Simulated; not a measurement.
# Charge state 0 of V_Br (site 2) in Li6MgBr8 (Fm-3m), part 2 of 2

One charge state (0) of a vacancy in Li6MgBr8 (Fm-3m), run in a cell of 60 host atoms with 1 Br taken out.

Plane-wave PAW DFT, PBEsol; relaxation and single points of a defect supercell.

So far: The structure; Geometry, PBEsol.

## Step 3: Levels and charges at this geometry

Level of this step: plane-wave PAW DFT, PBEsol; single point of a neutral defect supercell on the structure relaxed with PBEsol.

The relaxed structure is kept and the sampling changed to a 2×2×2 shifted mesh. This run also reports how far each state near the gap is spread, and the spin density at the nuclei.

The sampling is now a 2×2×2 shifted mesh.

q0_M1.point/input.yaml reads:

```yaml
crystal:
  checkpoint: "../q0_M1.relax.run"
  host: checkpoint
basis:
  ecutwfc: 420
  xc_grid: 2
hamiltonian:
  xc: pbesol
kpoints:
  mp_grid: { grid: [2, 2, 2], shift: [0.5, 0.5, 0.5] }
magnetization:
  spin_polarized: true
  initial_magnetization: 1
  spin_locking: { lock_magnetization: hard }
scf:
  occupations: { method: fermi_dirac, width: 0.01 }
  max_iter: 80
output:
  forces: true
  eigenvalues: true
  charged_corrections:
    epsilon: 3.52
    static_epsilon: 11.03
    defect_position: [0.25, 0.25, 0.75]
  eigenstates: { localisation: true }
  populations: true
  efg: {}
checkpoint:
  read: "../q0_M1.relax.run"
  write: "../q0_M1.point.run"
  compress: false
  write_wavefunctions: false
  write_every: 100000
```

On the command line:

```
$ dft run input.yaml --threads 4 --pin off --max-ram 7536MiB --backend cpu --events-out ev --progress --plain --runs-dir out
```

Numbers of over 12 decimals in the logs are rounded to 6 here.

Output:

```text
[...]
crystal.checkpoint: the structure is that of <dir>, a `relax` run, at its step 4: its result, under pbesol at a charge of 0 e; 59 atoms read, 0 with a starting moment; crystal.structure_sha256 for this input is
[...]
Crystal: 59 atoms, lattice volume = 1276.281 Å³
Basis set: ecut = 420 eV, 24885 PW (Γ), exchange–correlation on 150×150×150 points (8 copies of the dense FFT grid, shifted against one another)
Bands: 224, of which v1, the nominal top of the filled ones, is band 165 counted from 1 (164 counted from 0)
Symmetry: 1 space group operations
[...]
k-points: 4 of 8 (time reversal used)
[...]
Stability of the state it starts from, as read at its close in the collinear treatment: not read negative (Ritz values of 1 − χ₀K, real part plus size of imaginary part, from 1.1 to 1.3, by its mixing steps under no symmetry); [...]
Starting moments: Σ|m| = 1 μB on 59 of 59 sites; this step starts from the density that it was given
[...]
iter 1 solved again at ethr=3.73e-7 eV; its pass at ethr=3.10e-3 eV (dr2=1.23e-3 eV) is discarded
[...]
SCF iter   7: F=-97439.741863 eV  HF=-97439.741863 eV  |F-HF|=5.82e-11  |Δ(HF+E_count)|=   3.51e-9  Δρ=4.84e-8 (↑4.61e-8 ↓4.84e-8)  dr2=2.09e-10  dr2_m=4.95e-12  M=1.000 μB ∫|m|=1.018 μB  ethr=1.49e-12  ⟨swp⟩=2.9  Hψ=3420  notcnv=0
SCF 1 converged in 7 iterations: F = -97439.741863 eV  dr2 = 2.09e-10
[...]
SCF converged after 7 iterations
[...]
Magnetization: 1.0000 μB (165.0000 up, 164.0000 down)
Absolute magnetization: 1.0175 μB (∫|ρ↑−ρ↓|, with the PAW one-centre terms)
[...]
Per-site moments (μB) at R_I (Å): [(0.00134234, 1.114504), (0.023923, 1.111528), (0.0013432, 1.114346), [... 56 left out ...]
Free energy (F): -97439.741863 eV
[...]
Internal energy: -97439.741863 eV  (E = F + TS)
E sigma→0 (E₀):  -97439.741863 eV
Fermi energy:    6.261482 (↑ 6.590194, ↓ 4.463694) eV
[...]
--- Forces (eV/Å), atoms counted from 1 ---
  atom   1  Li     0.00048563    -0.00121874     0.00086071
  atom   2  Li     0.00160513    -0.00123228     0.00140702
  [... 4 atoms left out ...]
  atom   7  Li     0.00029287     0.00045146     0.00092462
  [... 1 atom left out ...]
  atom   9  Li     0.00319491    -0.00113031     0.00022242
  [... 3 atoms left out ...]
  atom  13  Li    -0.00010293     0.00078372    -0.00065426
  [... 3 atoms left out ...]
  atom  17  Li     0.00096236     0.00100419    -0.00195486
  [... 3 atoms left out ...]
  atom  21  Li     0.00035830     0.00032919     0.00104021
  [... 16 atoms left out ...]
  atom  38  Br    -0.00268083    -0.00274989    -0.00780738
  [... 2 atoms left out ...]
  atom  41  Br    -0.00161008     0.00771874     0.00769504
  [... 3 atoms left out ...]
  atom  45  Br    -0.00269065    -0.00183041    -0.00689287
  [... 5 atoms left out ...]
  atom  51  Br     0.00667068     0.00734762    -0.00114810
  [... 8 atoms left out ...]
  max |Σ_I F_I| component: 3.50e-5 eV/Å
--- PAW observables at the nuclei: V_zz in 10²¹ V/m², potentials from the cell's mean, atoms counted from 1 ---
  [... 2 lines on atoms farther from the defect left out ...]
  atom   2  Li V_zz =    +0.016705   η = 0.1558   by run symmetry: allowed
            electrostatic potential = -165.644123 V   contact ρ = 92.815416 e/Å³   contact ρ_s (e/Å³): all electrons +0.061342, valence +0.058178
  [... 8 lines on atoms farther from the defect left out ...]
  atom   7  Li V_zz =    +0.016845   η = 0.1556   by run symmetry: allowed
[...]
atom   9  Li V_zz =    +0.014791   η = 0.1937   by run symmetry: allowed
[...]
atom  13  Li V_zz =    +0.014973   η = 0.1895   by run symmetry: allowed
[...]
atom  17  Li V_zz =    +0.016852   η = 0.1566   by run symmetry: allowed
[...]
atom  21  Li V_zz =    +0.014868   η = 0.1889   by run symmetry: allowed
[...]
atom  38  Br V_zz =    -1.424481   η = 0.5547   by run symmetry: allowed
[...]
atom  41  Br V_zz =    -1.389234   η = 0.6511   by run symmetry: allowed
[...]
atom  45  Br V_zz =    -1.414637   η = 0.5442   by run symmetry: allowed
[...]
atom  51  Br V_zz =    -1.421698   η = 0.6351   by run symmetry: allowed
[...]
--- Band table (eV; the first three rows and the last of 8) ---
[...]
[... further k-points left out ...]
--- Löwdin populations: 59 sites ---
  site symbol       q [e]    m [muB]
     0     Li      2.3961     0.0007
     1     Li      2.4368     0.0854
  [... 4 atoms left out ...]
     6     Li      2.4373     0.0862
  [... 1 atom left out ...]
     8     Li      2.4367     0.0856
  [... 3 atoms left out ...]
    12     Li      2.4373     0.0866
  [... 3 atoms left out ...]
    16     Li      2.4366     0.0852
  [... 3 atoms left out ...]
    20     Li      2.4373     0.0867
  [... 16 atoms left out ...]
    37     Br      7.5600     0.0113
  [... 2 atoms left out ...]
    40     Br      7.5601     0.0112
  [... 3 atoms left out ...]
    44     Br      7.5600     0.0113
  [... 5 atoms left out ...]
    50     Br      7.5601     0.0112
  [... 8 atoms left out ...]
  spilling = 0.008143 (of n_electrons = 329.000000)
```

Run time: 2.9 min. Hardware: 4 threads of Arm Neoverse V2, shared host; peak memory 5.3 GiB.

Reading the cycles: dr2 is the Hartree energy of the density residual (eV), the measure of convergence; HF is the Harris–Foulkes estimate of the energy, which meets the free energy F at convergence.

Under PBEsol at a 2×2×2 shifted mesh the largest force component on this structure is 0.01 eV/Å.

States next to the filling edge at the first k-point, on the run's own zero (eigenstates.tsv). The participation number counts the atoms that a state is spread over, of 59; bands count from 0.

```csv
spin,band,energy (eV),occupation,participation,largest share on,share
down,158,1.885,1.00,29.5,Br37,0.06
down,159,2.002,1.00,23.3,Br32,0.11
down,160,2.002,1.00,23.3,Br32,0.11
down,161,2.062,1.00,31.6,Br31,0.04
down,162,2.127,1.00,30.2,Br29,0.06
down,163,2.127,1.00,30.1,Br30,0.07
down,164,6.794,0.00,13.2,Li13,0.11
down,165,7.497,0.00,31.1,Mg26,0.07
down,166,7.986,0.00,54.5,Mg28,0.03
down,167,8.119,0.00,47.4,Br34,0.03
down,168,8.280,0.00,56.3,Li13,0.03
up,159,1.999,1.00,23.0,Br32,0.12
up,160,1.999,1.00,23.0,Br32,0.12
up,161,2.059,1.00,31.6,Br31,0.04
up,162,2.124,1.00,30.1,Br29,0.06
up,163,2.124,1.00,30.1,Br30,0.07
up,164,5.729,1.00,10.4,Li13,0.13
up,165,7.454,0.00,35.0,Mg25,0.06
up,166,7.877,0.00,37.8,Li7,0.05
up,167,8.011,0.00,54.3,Br32,0.03
up,168,8.173,0.00,22.5,Li13,0.10
up,169,8.173,0.00,22.5,Li21,0.11
```

Under PBEsol at the first k-point of a 2×2×2 shifted mesh, the highest filled state is spin up, spread over 10 of 59 atoms, and the lowest empty one, 1.07 eV above it, is spin down, spread over 13 of 59 atoms.

Löwdin populations of the atoms near the centre, and their excess over far atoms of the same element, which can also hold differences between inequivalent host sites (the log counts sites from 0):

```csv
atom,distance from the centre (Å),electrons,excess
Li7,2.66,2.437,0.041
Li2,2.67,2.437,0.041
Li21,2.67,2.437,0.041
Li13,2.67,2.437,0.041
Li17,2.67,2.437,0.040
Li9,2.68,2.437,0.040
Br51,3.81,7.560,0.005
Br45,3.81,7.560,0.005
```

The atoms' spheres hold 0.24 of the 1 μB, none over 0.03 μB.

Contact couplings A = (2/3) μ0 ge μB gN μN ρs / (2S h), for each element's most abundant magnetic isotope:

```csv
atom,isotope,distance from the centre (Å),contact spin density (e/Å³),A (MHz)
Br38,79Br,3.81,0.388,64.6
Br54,79Br,3.82,0.388,64.6
Br45,79Br,3.81,0.387,64.5
Br48,79Br,3.82,0.387,64.5
Br40,79Br,3.82,0.387,64.5
Br56,79Br,3.82,0.386,64.4
Br44,79Br,3.82,0.386,64.3
Br36,79Br,3.82,0.385,64.2
Br53,79Br,3.81,0.385,64.1
Br51,79Br,3.81,0.384,63.9
```

## Step 4: Summary of results

```yaml
charge: 0
total_moment: 1.00 μB, locked in the input
energy_gained_in_the_first_finished_relaxation_of_this_state_as_set_up: 0.19 eV, from the randomly displaced start
largest_displacement_from_the_ideal_sites: 0.05 Å
atoms_nearest_to_the_centre: Li 2.66, Li 2.67, Li 2.67, Li 2.67, Li 2.67, Li 2.68 Å
highest_filled_state_at_the_first_k_point: spin up, spread over 10 of 59 atoms
lowest_empty_state_at_the_first_k_point: 1.07 eV above it, spin down, spread over 13 of 59 atoms
largest_contact_hyperfine_coupling: 65 MHz (79Br, Br38)
```

What this shows: At charge 0 the cell relaxes by 0.19 eV from its start (a figure that depends in part on that start) in its first finished relaxation; after the last one (PBEsol) atoms stand up to 0.05 Å from the ideal sites; at the first k-point the highest filled state is spread over 10 of 59 atoms and the lowest empty one lies 1.07 eV above it. place-levels (PBEsol) holds charge 0 at 1 μB, and puts (+1/0) at 3.82 eV and (0/−1) at 4.09 eV above the valence top, with a gap of 4.68 eV. The energy fell by 0.194 eV from the randomly displaced start; against the sites as typed, Li7 ends farthest off, by 0.05 Å, once the mean shift is taken out. Limits: PBEsol makes the gap too small and tends to spread out bound carriers.

[Logs are printed without paths, hosts, clocks, repeated set-up lines and the standing remarks that a program may print on its own settings, such as how far it seeks lower states.]

[Hosts, paths, dates, database ids (printed as entryN), source tags and the programs' standing remarks are cut or masked in the printed files.]

[A defect's name tells the site on which it was built; relaxed atoms can leave that site.]

[For some hosts the program warned that the k-mesh of the response run may be too coarse for force constants and the static dielectric constant; such warnings are not shown here.]
